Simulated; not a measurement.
# F_S (0) in a 54-atom cell of ZnS (F-43m)

Wanted: the geometry of F_S at charge 0 in ZnS (F-43m), and the states that it brings. We take a cell of 54 host atoms with 1 S taken out and 1 F put in.

Program: an electronic-structure code. Level of theory: plane-wave PAW DFT, r2SCAN; relaxation and single points of a defect supercell. Results are calculated unless marked as measured.

### 1. Starting point

The cell holds 54 atoms: 27 Zn, 26 S and 1 F. Its edges and angles: a = 11.435 Å, b = 11.435 Å, c = 11.435 Å, α = 60.0°, β = 60.0°, γ = 60.0°. It derives from ZnS (space group F-43m). Nearest the centre at fractional (0.250, 0.583, 0.583): F10 at 0.00 Å, Zn35 at 2.33 Å, Zn17 at 2.33 Å, Zn29 at 2.33 Å, Zn33 at 2.33 Å, S16 at 3.81 Å, S12 at 3.81 Å, S52 at 3.81 Å.

Known beforehand: the electronic dielectric constant, 6.09, and the static one, 9.21, computed on the host (DFPT, PBEsol, on the r2SCAN cell), and a cell off the functional's own equilibrium shifts the ionic part.

The cell's shortest repeat is 11.4 Å.

The run is spin-polarised, with the moment locked to 1 μB.

### 2. Relaxing the atoms, r2SCAN

Random displacements of about 0.05 Å break the site symmetry at the start, so that the relaxation can reach a distorted minimum if there is one. Forces are taken at one point at (¼, ¼, ¼). The electron count is odd, so at least one spin is unpaired; this run locks the moment at 1 μB.

q0_M1.relax/input.yaml

```yaml
crystal:
  lattice:
    - [0.0, 8.08548368, 8.08548368]
    - [8.08548368, 0.0, 8.08548368]
    - [8.08548368, 8.08548368, 0.0]
  atoms:
    - { symbol: Zn, position: [0.0, 0.0, 0.0] }
    - { symbol: S, position: [0.25, 0.25, 0.25] }
    - { symbol: Zn, position: [0.0, 0.0, 0.33333333] }
    - { symbol: S, position: [0.25, 0.25, 0.58333333] }
    - { symbol: Zn, position: [0.0, 0.0, 0.66666667] }
    - { symbol: S, position: [0.25, 0.25, 0.91666667] }
    - { symbol: Zn, position: [0.0, 0.33333333, 0.0] }
    - { symbol: S, position: [0.25, 0.58333333, 0.25] }
    - { symbol: Zn, position: [0.0, 0.33333333, 0.33333333] }
    - { symbol: F, position: [0.25, 0.58333333, 0.58333333] }
    - { symbol: Zn, position: [0.0, 0.33333333, 0.66666667] }
    - { symbol: S, position: [0.25, 0.58333333, 0.91666667] }
    - { symbol: Zn, position: [0.0, 0.66666667, 0.0] }
    - { symbol: S, position: [0.25, 0.91666667, 0.25] }
    - { symbol: Zn, position: [0.0, 0.66666667, 0.33333333] }
    - { symbol: S, position: [0.25, 0.91666667, 0.58333333] }
    - { symbol: Zn, position: [0.0, 0.66666667, 0.66666667] }
    - { symbol: S, position: [0.25, 0.91666667, 0.91666667] }
    - { symbol: Zn, position: [0.33333333, 0.0, 0.0] }
    - { symbol: S, position: [0.58333333, 0.25, 0.25] }
    - { symbol: Zn, position: [0.33333333, 0.0, 0.33333333] }
    - { symbol: S, position: [0.58333333, 0.25, 0.58333333] }
    - { symbol: Zn, position: [0.33333333, 0.0, 0.66666667] }
    - { symbol: S, position: [0.58333333, 0.25, 0.91666667] }
    - { symbol: Zn, position: [0.33333333, 0.33333333, 0.0] }
    - { symbol: S, position: [0.58333333, 0.58333333, 0.25] }
    - { symbol: Zn, position: [0.33333333, 0.33333333, 0.33333333] }
    - { symbol: S, position: [0.58333333, 0.58333333, 0.58333333] }
    - { symbol: Zn, position: [0.33333333, 0.33333333, 0.66666667] }
    - { symbol: S, position: [0.58333333, 0.58333333, 0.91666667] }
    - { symbol: Zn, position: [0.33333333, 0.66666667, 0.0] }
    - { symbol: S, position: [0.58333333, 0.91666667, 0.25] }
    - { symbol: Zn, position: [0.33333333, 0.66666667, 0.33333333] }
    - { symbol: S, position: [0.58333333, 0.91666667, 0.58333333] }
    - { symbol: Zn, position: [0.33333333, 0.66666667, 0.66666667] }
    - { symbol: S, position: [0.58333333, 0.91666667, 0.91666667] }
    - { symbol: Zn, position: [0.66666667, 0.0, 0.0] }
    - { symbol: S, position: [0.91666667, 0.25, 0.25] }
    - { symbol: Zn, position: [0.66666667, 0.0, 0.33333333] }
    - { symbol: S, position: [0.91666667, 0.25, 0.58333333] }
    - { symbol: Zn, position: [0.66666667, 0.0, 0.66666667] }
    - { symbol: S, position: [0.91666667, 0.25, 0.91666667] }
    - { symbol: Zn, position: [0.66666667, 0.33333333, 0.0] }
    - { symbol: S, position: [0.91666667, 0.58333333, 0.25] }
    - { symbol: Zn, position: [0.66666667, 0.33333333, 0.33333333] }
    - { symbol: S, position: [0.91666667, 0.58333333, 0.58333333] }
    - { symbol: Zn, position: [0.66666667, 0.33333333, 0.66666667] }
    - { symbol: S, position: [0.91666667, 0.58333333, 0.91666667] }
    - { symbol: Zn, position: [0.66666667, 0.66666667, 0.0] }
    - { symbol: S, position: [0.91666667, 0.91666667, 0.25] }
    - { symbol: Zn, position: [0.66666667, 0.66666667, 0.33333333] }
    - { symbol: S, position: [0.91666667, 0.91666667, 0.58333333] }
    - { symbol: Zn, position: [0.66666667, 0.66666667, 0.66666667] }
    - { symbol: S, position: [0.91666667, 0.91666667, 0.91666667] }
  host:
    repeats: [3, 3, 3]
    atoms:
      - { symbol: Zn, position: [0.0, 0.0, 0.0] }
      - { symbol: S, position: [0.75, 0.75, 0.75] }
basis:
  ecutwfc: 500
  xc_grid: 2
hamiltonian:
  xc: r2scan
  pseudopotentials: { kind: paw, paw: { folder: soft_1 } }
kpoints:
  mp_grid: { grid: [1, 1, 1], shift: [0.25, 0.25, 0.25] }
magnetization:
  spin_polarized: true
  initial_magnetization: 1
  spin_locking: { lock_magnetization: hard }
scf:
  occupations: { method: fixed }
  max_iter: 100
output:
  forces: true
  charged_corrections:
    epsilon: 6.09
    static_epsilon: 9.21
    defect_position: [0.25, 0.583333, 0.583333]
relax:
  f_tol: 0.02
  max_steps: 80
  random_displacement: { amplitude: 0.05, seed: 8415 }
checkpoint:
  write: "../q0_M1.relax.run"
  compress: false
  write_wavefunctions: true
  write_every: 100000
```

Launch:

```sh
$ dft run input.yaml --threads 4 --pin off --max-ram 15073MiB --backend cpu --events-out ev --progress --plain --runs-dir out
```

Numbers of over 12 decimals in the logs are rounded to 6 here.

What it wrote:

```text
[... repeated set-up lines and file paths are left out, and long positions are rounded to six places ...]
Warning: This run holds its total moment fixed (magnetization.spin_locking.lock_magnetization: hard) and mixes its density by anderson or broyden (scf.mixing.algorithm, typed or taken by auto). [...]
Engine: dft, x86_64-unknown-linux-gnu
Pseudopotentials: kind: paw
Pseudopotential: Zn, paw, valence charge 12, recommended cutoff 500 eV (meta_gga), soft_1/Zn.paw
Pseudopotential: S, paw, valence charge 6, recommended cutoff 500 eV (meta_gga), soft_1/S.paw
Pseudopotential: F, paw, valence charge 7, recommended cutoff 500 eV (meta_gga), soft_1/F.paw
Functional definition: r2SCAN
  parameter k0 = 0.174
  parameter k1 = 0.065
  parameter a1 = 4.9479
  exchange = r2scan_x(k0 = k0, k1 = k1, a1 = a1)
  correlation = r2scan_c
Crystal: 54 atoms, lattice volume = 1057.178 Å³
Basis set: ecut = 500 eV, 26813 PW (Γ), exchange–correlation on 180×180×180 points (8 copies of the dense FFT grid, shifted against one another)
Bands: 298, of which v1, the nominal top of the filled ones, is band 244 counted from 1 (243 counted from 0)
Symmetry: 1 space group operations
k-points: 1
Non-local potential: Zn, projectors of the file, l = 0: 2, l = 1: 2, l = 2: 3, l = 3: 1
Non-local potential: S, projectors of the file, l = 0: 2, l = 1: 2, l = 2: 1
Non-local potential: F, projectors of the file, l = 0: 2, l = 1: 2, l = 2: 1
PAW form: soft (Blöchl's): semilocal exchange-correlation on the pseudo side does not see the compensation charge
PAW frozen core: Zn, regenerated for the run's functional (the file was generated under x = pbe(κ = 0.804, μ = 0.219515), c = pbe(β = 0.066725))
PAW frozen core: S, regenerated for the run's functional (the file was generated under x = pbe(κ = 0.804, μ = 0.219515), c = pbe(β = 0.066725))
PAW frozen core: F, regenerated for the run's functional (the file was generated under x = pbe(κ = 0.804, μ = 0.219515), c = pbe(β = 0.066725))
PAW one-centre angular grid: Zn, 590 points (default); XC on 160 Gauss nodes
PAW one-centre angular grid: S, 302 points (default); XC on 160 Gauss nodes
PAW one-centre angular grid: F, 302 points (default); XC on 160 Gauss nodes
Initial density: superposition of atomic densities (chi_scale 0.1, normalization cell, long waves kept (reshape's long-wave potential 0.55 eV rms))
Starting moments: Σ|m| = 1 μB on 54 of 54 sites
Initial wavefunctions: pseudopotential atomic-orbital guess
Functional: x = r2scan, c = r2scan; τ floored in thin density (d = 2e-4 eV/Å³)
SCF iter   1: F=—  HF=-114229.650964 eV  |F-HF|=—  |Δ(HF+E_count)|=         —  Δρ=7.57e-2 (↑7.47e-2 ↓7.57e-2)  dr2=4.27e2  dr2_τ=1.86e0  dr2_m=1.77e-2  M=1.000 μB ∫|m|=1.003 μB  β_m=1.20  ethr=3.10e-3  ⟨swp⟩=5.0  Hψ=2200  notcnv=0  defer=92
preconditioner: auto → Resta (q_TF=auto, 2.398 Å⁻¹)  ε∞=5.4  [insulator: Δε(μ)=0.060 eV  Ē_g=12.068 eV  n_scr=258 (ndim 8)  ℏωp=25.2 eV  f_vac=0.001  ε∞_Penn≈5.4]
spin=Collinear: Resta preconditioning applied to the charge; magnetization (m = ρ↑ − ρ↓) channel mixes plain (no charge-response kernel on spin).
SCF iter   2: F=—  HF=-114204.208129 eV  |F-HF|=—  |Δ(HF+E_count)|=    2.54e1  Δρ=2.83e-2 (↑2.83e-2 ↓2.81e-2)  dr2=1.99e1  dr2_τ=1.27e0  dr2_m=1.29e-2  M=1.000 μB ∫|m|=1.068 μB  β_m=1.20  ethr=3.10e-3  ⟨swp⟩=4.0  Hψ=2029  notcnv=0  defer=104  κ⁻¹=1.0e0(r=1)
SCF iter   3: F=—  HF=-114201.590471 eV  |F-HF|=—  |Δ(HF+E_count)|=    2.62e0  Δρ=1.60e-2 (↑1.59e-2 ↓1.60e-2)  dr2=7.25e0  dr2_τ=4.88e-2  dr2_m=8.30e-4  M=1.000 μB ∫|m|=1.075 μB  β_m=1.20  ethr=3.10e-3  ⟨swp⟩=2.0  Hψ=1147  notcnv=0  defer=101  κ⁻¹=5.8e-3(r=2)
SCF iter   4: F=—  HF=-114200.969795 eV  |F-HF|=—  |Δ(HF+E_count)|=   6.21e-1  Δρ=6.13e-3 (↑6.09e-3 ↓6.13e-3)  dr2=1.34e0  dr2_τ=7.29e-3  dr2_m=1.10e-3  M=1.000 μB ∫|m|=1.105 μB  β_m=1.20  ethr=1.49e-3  ⟨swp⟩=2.5  Hψ=1148  notcnv=0  defer=104  κ⁻¹=1.2e-3(r=3)
SCF iter   5: F=—  HF=-114201.001706 eV  |F-HF|=—  |Δ(HF+E_count)|=   3.19e-2  Δρ=4.13e-3 (↑4.13e-3 ↓4.12e-3)  dr2=5.80e-1  dr2_τ=7.94e-3  dr2_m=3.16e-4  M=1.000 μB ∫|m|=1.117 μB  β_m=1.20  ethr=2.75e-4  ⟨swp⟩=2.0  Hψ=899  notcnv=0  defer=105  κ⁻¹=2.0e-4(r=4)
SCF iter   6: F=—  HF=-114201.004951 eV  |F-HF|=—  |Δ(HF+E_count)|=   3.24e-3  Δρ=1.41e-3 (↑1.41e-3 ↓1.40e-3)  dr2=5.29e-2  dr2_τ=2.02e-4  dr2_m=4.81e-4  M=1.000 μB ∫|m|=1.119 μB  β_m=1.20  ethr=1.19e-4  ⟨swp⟩=3.5  Hψ=994  notcnv=0  defer=105  κ⁻¹=1.4e-5(r=5)
SCF iter   7: F=—  HF=-114201.011437 eV  |F-HF|=—  |Δ(HF+E_count)|=   6.49e-3  Δρ=9.10e-4 (↑8.78e-4 ↓9.10e-4)  dr2=2.08e-2  dr2_τ=9.21e-5  dr2_m=2.78e-4  M=1.000 μB ∫|m|=1.116 μB  β_m=1.20  ethr=1.09e-5  ⟨swp⟩=2.0  Hψ=982  notcnv=0  defer=105  κ⁻¹=1.4e-5(r=6)
SCF iter   8: F=—  HF=-114201.012935 eV  |F-HF|=—  |Δ(HF+E_count)|=   1.50e-3  Δρ=1.93e-4 (↑1.83e-4 ↓1.93e-4)  dr2=1.18e-3  dr2_τ=1.17e-5  dr2_m=1.02e-5  M=1.000 μB ∫|m|=1.115 μB  β_m=1.20  ethr=4.27e-6  ⟨swp⟩=2.0  Hψ=986  notcnv=0  defer=105  κ⁻¹=9.7e-7(r=7)
SCF iter   9: F=—  HF=-114201.014281 eV  |F-HF|=—  |Δ(HF+E_count)|=   1.35e-3  Δρ=1.47e-4 (↑1.47e-4 ↓1.47e-4)  dr2=6.56e-4  dr2_τ=3.94e-6  dr2_m=2.98e-7  M=1.000 μB ∫|m|=1.116 μB  β_m=1.20  ethr=2.42e-7  ⟨swp⟩=2.0  Hψ=1013  notcnv=0  defer=105  κ⁻¹=1.5e-7(r=8)
SCF iter  10: F=—  HF=-114201.015146 eV  |F-HF|=—  |Δ(HF+E_count)|=   8.66e-4  Δρ=7.86e-5 (↑7.86e-5 ↓7.49e-5)  dr2=2.22e-4  dr2_τ=8.73e-7  dr2_m=7.02e-7  M=1.000 μB ∫|m|=1.116 μB  β_m=1.20  ethr=1.35e-7  ⟨swp⟩=2.0  Hψ=926  notcnv=0  defer=105  κ⁻¹=1.8e-6(r=8)
SCF iter  11: F=—  HF=-114201.015173 eV  |F-HF|=—  |Δ(HF+E_count)|=   2.68e-5  Δρ=3.79e-5 (↑3.66e-5 ↓3.79e-5)  dr2=7.73e-5  dr2_τ=1.74e-7  dr2_m=1.25e-7  M=1.000 μB ∫|m|=1.116 μB  β_m=1.20  ethr=4.57e-8  ⟨swp⟩=2.0  Hψ=942  notcnv=0  defer=105  κ⁻¹=2.2e-6(r=8)
SCF iter  12: F=—  HF=-114201.015153 eV  |F-HF|=—  |Δ(HF+E_count)|=   1.98e-5  Δρ=1.54e-5 (↑1.49e-5 ↓1.54e-5)  dr2=3.65e-6  dr2_τ=4.43e-8  dr2_m=2.43e-7  M=1.000 μB ∫|m|=1.116 μB  β_m=1.20  ethr=2.05e-9  ⟨swp⟩=3.0  Hψ=2304  notcnv=0  κ⁻¹=3.6e-6(r=8)
SCF iter  13: F=-114201.015161 eV  HF=-114201.015155 eV  |F-HF|=6.59e-6  |Δ(HF+E_count)|=   1.42e-6  Δρ=1.14e-5 (↑1.14e-5 ↓1.12e-5)  dr2=1.82e-6  dr2_τ=1.15e-8  dr2_m=1.08e-8  M=1.000 μB ∫|m|=1.116 μB  ethr=7.49e-10  ⟨swp⟩=3.0  Hψ=1551  notcnv=0
SCF 1 converged in 13 iterations: F = -114201.015161 eV  dr2 = 1.82e-6
  greatest PAW one-centre occupation: 0.986 electrons in one spin orbital (limit 2), on the Zn atom at site 16 (counted from 0), in its partial waves of l = 2
[...]
SCF iter   4: F=—  HF=-114201.715027 eV  |F-HF|=—  |Δ(HF+E_count)|=   1.44e-3  Δρ=1.28e-4 (↑1.28e-4 ↓1.26e-4)  dr2=3.59e-4  dr2_τ=8.01e-6  dr2_m=5.01e-6  M=1.000 μB ∫|m|=1.121 μB  β_m=1.20  ethr=1.11e-6  ⟨swp⟩=2.5  Hψ=987  notcnv=0  defer=105  κ⁻¹=4.7e-3(r=3)
SCF iter   5: F=—  HF=-114201.715068 eV  |F-HF|=—  |Δ(HF+E_count)|=   4.17e-5  Δρ=7.56e-5 (↑7.35e-5 ↓7.56e-5)  dr2=1.26e-4  dr2_τ=2.10e-6  dr2_m=1.51e-6  M=1.000 μB ∫|m|=1.120 μB  β_m=1.20  ethr=7.37e-8  ⟨swp⟩=2.5  Hψ=943  notcnv=0  defer=103  κ⁻¹=1.2e-3(r=4)
SCF iter   6: F=—  HF=-114201.715085 eV  |F-HF|=—  |Δ(HF+E_count)|=   1.69e-5  Δρ=3.24e-5 (↑3.19e-5 ↓3.24e-5)  dr2=3.59e-5  dr2_τ=4.58e-7  dr2_m=3.70e-7  M=1.000 μB ∫|m|=1.120 μB  β_m=1.20  ethr=2.59e-8  ⟨swp⟩=2.0  Hψ=914  notcnv=0  defer=101  κ⁻¹=4.1e-4(r=5)
SCF iter   7: F=—  HF=-114201.715737 eV  |F-HF|=—  |Δ(HF+E_count)|=   6.52e-4  Δρ=1.55e-5 (↑1.54e-5 ↓1.55e-5)  dr2=5.23e-6  dr2_τ=1.06e-7  dr2_m=2.42e-8  M=1.000 μB ∫|m|=1.120 μB  β_m=1.20  ethr=7.38e-9  ⟨swp⟩=2.0  Hψ=1069  notcnv=0  defer=101  κ⁻¹=3.8e-5(r=6)
SCF iter   8: F=—  HF=-114201.715738 eV  |F-HF|=—  |Δ(HF+E_count)|=   1.38e-6  Δρ=1.08e-5 (↑1.08e-5 ↓1.08e-5)  dr2=2.23e-6  dr2_τ=6.44e-8  dr2_m=6.58e-9  M=1.000 μB ∫|m|=1.120 μB  β_m=1.20  ethr=1.07e-9  ⟨swp⟩=2.0  Hψ=941  notcnv=0  defer=101  κ⁻¹=1.3e-5(r=7)
SCF iter   9: F=—  HF=-114201.715740 eV  |F-HF|=—  |Δ(HF+E_count)|=   1.09e-6  Δρ=3.36e-6 (↑3.36e-6 ↓2.90e-6)  dr2=2.55e-7  dr2_τ=3.52e-9  dr2_m=2.61e-9  M=1.000 μB ∫|m|=1.120 μB  β_m=1.20  ethr=4.59e-10  ⟨swp⟩=2.0  Hψ=981  notcnv=0  defer=101  κ⁻¹=1.6e-6(r=8)
SCF iter  10: F=—  HF=-114201.715740 eV  |F-HF|=—  |Δ(HF+E_count)|=   9.74e-8  Δρ=1.81e-6 (↑1.62e-6 ↓1.81e-6)  dr2=9.13e-8  dr2_τ=6.43e-10  dr2_m=7.90e-10  M=1.000 μB ∫|m|=1.120 μB  β_m=1.20  ethr=2.05e-11  ⟨swp⟩=4.0  Hψ=2011  notcnv=0  κ⁻¹=2.6e-6(r=8)
SCF iter  11: F=—  HF=-114201.715740 eV  |F-HF|=—  |Δ(HF+E_count)|=   1.68e-8  Δρ=7.91e-7 (↑7.91e-7 ↓7.00e-7)  dr2=1.98e-8  dr2_τ=1.49e-10  dr2_m=6.31e-10  M=1.000 μB ∫|m|=1.120 μB  β_m=1.20  ethr=1.88e-11  ⟨swp⟩=3.5  Hψ=1579  notcnv=0  κ⁻¹=2.5e-6(r=8)
SCF iter  12: F=-114201.715740 eV  HF=-114201.715740 eV  |F-HF|=3.23e-9  |Δ(HF+E_count)|=   6.64e-9  Δρ=4.01e-7 (↑3.76e-7 ↓4.01e-7)  dr2=4.10e-9  dr2_τ=5.26e-11  dr2_m=1.22e-10  M=1.000 μB ∫|m|=1.120 μB  ethr=4.07e-12  ⟨swp⟩=3.5  Hψ=1577  notcnv=0
SCF 19 converged in 12 iterations: F = -114201.715740 eV  dr2 = 4.10e-9
relax step  19: F+E_penalty+E_count = -114201.71573961 eV  Δ(F+E_penalty+E_count) = -1.633e-3 eV  max|allowed force component| = 1.898e-2 eV/Å  Δτ_max = 0.0294 Å  (12 SCF iters, accepted)
NSCF: frozen V_eff on 1 k-points
the band table was solved once a step of the walk had ended and its energy, with any forces and stress, was formed, with the checks that follow a solve (2641 applications of the Hamiltonian). They found nothing against the state; [...]
iter 1 solved again at ethr=1.00e-12 eV; its pass at ethr=3.10e-3 eV (dr2=4.12e-9 eV) is discarded
SCF iter   1: F=—  HF=-114201.715740 eV  |F-HF|=—  |Δ(HF+E_count)|=         —  Δρ=4.02e-7 (↑3.76e-7 ↓4.02e-7)  dr2=4.10e-9  dr2_τ=5.27e-11  dr2_m=1.22e-10  M=1.000 μB ∫|m|=1.120 μB  β_m=1.20  ethr=1.00e-12  ⟨swp⟩=2.0  Hψ=2143  notcnv=0
SCF iter   2: F=-114201.715740 eV  HF=-114201.715740 eV  |F-HF|=1.05e-9  |Δ(HF+E_count)|=   3.11e-9  Δρ=2.84e-7 (↑2.84e-7 ↓2.75e-7)  dr2=2.54e-9  dr2_τ=2.87e-11  dr2_m=1.13e-11  M=1.000 μB ∫|m|=1.120 μB  ethr=1.00e-12  ⟨swp⟩=2.5  Hψ=1092  notcnv=0
SCF 20 converged in 2 iterations: F = -114201.715740 eV  dr2 = 2.54e-9
NSCF: frozen V_eff on 1 k-points
the band table was solved once a step of the walk had ended and its energy, with any forces and stress, was formed, with the checks that follow a solve (1831 applications of the Hamiltonian). They found nothing against the state; [...]
SCF converged after 2 iterations
Stability not checked: this state was not tested for a lower state beside it, because the mixer in use, unlike msr1, does not test its closes by its own steps (another_mixer; see scf.mixing.algorithm and scf.lower_state_search)
Magnetization: 1.0000 μB (244.0000 up, 243.0000 down)
Absolute magnetization: 1.1341 μB (∫|ρ↑−ρ↓|, with the PAW one-centre terms)
Spin contamination: 0.0031 ħ² per cell (⟨S²⟩ above its minimum at these occupations)
Per-site moments (μB) at R_I (Å): [(-1.0254442874131438e-5, 0.960228), (0.00185811, 0.960648), (-7.190085707789559e-5, 0.959706), [... 51 left out ...]
Free energy (F): -114201.715740 eV
Harris-Foulkes:  -114201.715740 eV  (|F-HF|=1.05e-9)
Internal energy: -114201.715740 eV  (E = F + TS)
E sigma→0 (E₀):  -114201.715740 eV
Fermi energy:    7.360721 (↑ 7.360721, ↓ 5.383704) eV
--- Per-component energies (eV) ---
  E_band       = -118.457058
  E_kinetic    = 6893.822608
  E_local      = -61950.809927  (includes V_loc(G=0)·N_el)
  E_nonlocal   = 23299.984390
  E_hartree    = 23693.730639
  E_xc         = -4145.545301
  E_vxc        = -3810.802498  (∫ρ·V_xc dr)
  E_paw        = -67994.826331  (= ΣΔE_a)
  E_vpaw       = -12125.739980  (= ΣTr[D̂ρ^β])
  E_aug_tail   = 0.002140  (compensation charges beyond the density's cutoff)
  E_vtau       = 187.624426  (kinetic-family band-sum trace: ∫τ·v_τ [+ j·A + Jᵃ·Aᵃ] dr)
  E_ewald      = -33990.257976
  E_core_change = -7.815982  (= ΣΔE_core)
  E_smearing   = -0.000000  (= −TS)
  E_closure    = -0.000000  (closes the sum)
  Σ components = -114201.715740   (vs F -114201.715740, Δ=0.00e0)
--- Forces (eV/Å), atoms counted from 1 ---
  atom   1  Zn    -0.00386271    -0.00157473    -0.00564570
  atom   2  S      0.00484968     0.00704352     0.00752382
  [... 7 atoms left out ...]
  atom  10  F      0.00950272    -0.00043803     0.01899382
  [... 1 atom left out ...]
  atom  12  S      0.00282390     0.00187118     0.00086595
  [... 3 atoms left out ...]
  atom  16  S      0.00278382     0.00338740     0.00261784
  atom  17  Zn    -0.00109613    -0.00397287    -0.00059801
  [... 10 atoms left out ...]
  atom  28  S      0.00028294     0.00311684     0.00237331
  atom  29  Zn    -0.00717590     0.00623347    -0.01081425
  [... 3 atoms left out ...]
  atom  33  Zn     0.00684804    -0.00440557     0.00012480
  [... 1 atom left out ...]
  atom  35  Zn    -0.00402165    -0.00342378    -0.00521593
  [... 12 atoms left out ...]
  atom  48  S      0.00500230     0.00099987     0.00541586
  [... 3 atoms left out ...]
  atom  52  S      0.00434828     0.00135555     0.00113272
  [... 2 atoms left out ...]
  max |Σ_I F_I| component: 1.14e-3 eV/Å
--- Band table (eV) ---
  k-point 0 ↑: bands = ["-19.0391", "-8.1366", "-7.7612", "-7.5775", [... 290 left out ...] "12.7850", "12.8137", "12.8184", "12.8939"]
  k-point 0 ↓: bands = ["-18.9745", "-8.1263", "-7.7500", "-7.5657", [... 290 left out ...] "12.8006", "12.8336", "12.8435", "12.9166"]
--- Relaxed structure (19 steps of the walk, 18 accepted, 0 SCFs on fresh bases) ---
  F+E_penalty+E_count = -114201.71573961 eV   max|allowed force component| = 1.898e-2 eV/Å
  atoms:
    - { symbol: Zn, position: [0.000668, 0.000167, -0.001627] }
    - { symbol: S, position: [0.250250, 0.249016, 0.250576] }
    [... 7 atoms left out ...]
    - { symbol: F, position: [0.232499, 0.566133, 0.643837] }
    [... 1 atom left out ...]
    - { symbol: S, position: [0.249579, 0.582786, 0.917746] }
    [... 3 atoms left out ...]
    - { symbol: S, position: [0.250542, 0.913665, 0.582520] }
    - { symbol: Zn, position: [0.008606, 0.663184, 0.665826] }
    [... 10 atoms left out ...]
    - { symbol: S, position: [0.580419, 0.583670, 0.582544] }
    - { symbol: Zn, position: [0.330085, 0.342663, 0.664782] }
    [... 3 atoms left out ...]
    - { symbol: Zn, position: [0.332105, 0.664145, 0.335968] }
    [... 1 atom left out ...]
    - { symbol: Zn, position: [0.329914, 0.663224, 0.668860] }
    [... 12 atoms left out ...]
    - { symbol: S, position: [0.918680, 0.583326, 0.915298] }
    [... 3 atoms left out ...]
    - { symbol: S, position: [0.920905, 0.913786, 0.581790] }
    [... 2 atoms left out ...]
```

Elapsed: 19 min, on 4 threads of Intel Xeon Platinum 8375C at 2.90GHz (Ice Lake), shared host; peak memory 5 GiB.

(Part 1 of 2 ends here.)

[Logs are printed without paths, hosts, clocks, repeated set-up lines and the standing remarks that a program may print on its own settings, such as how far it seeks lower states.]

[Hosts, paths, dates, database ids (printed as entryN), source tags and the programs' standing remarks are cut or masked in the printed files.]

[A defect's name tells the site on which it was built; relaxed atoms can leave that site.]

[For some hosts the program warned that the k-mesh of the response run may be too coarse for force constants and the static dielectric constant; such warnings are not shown here.]
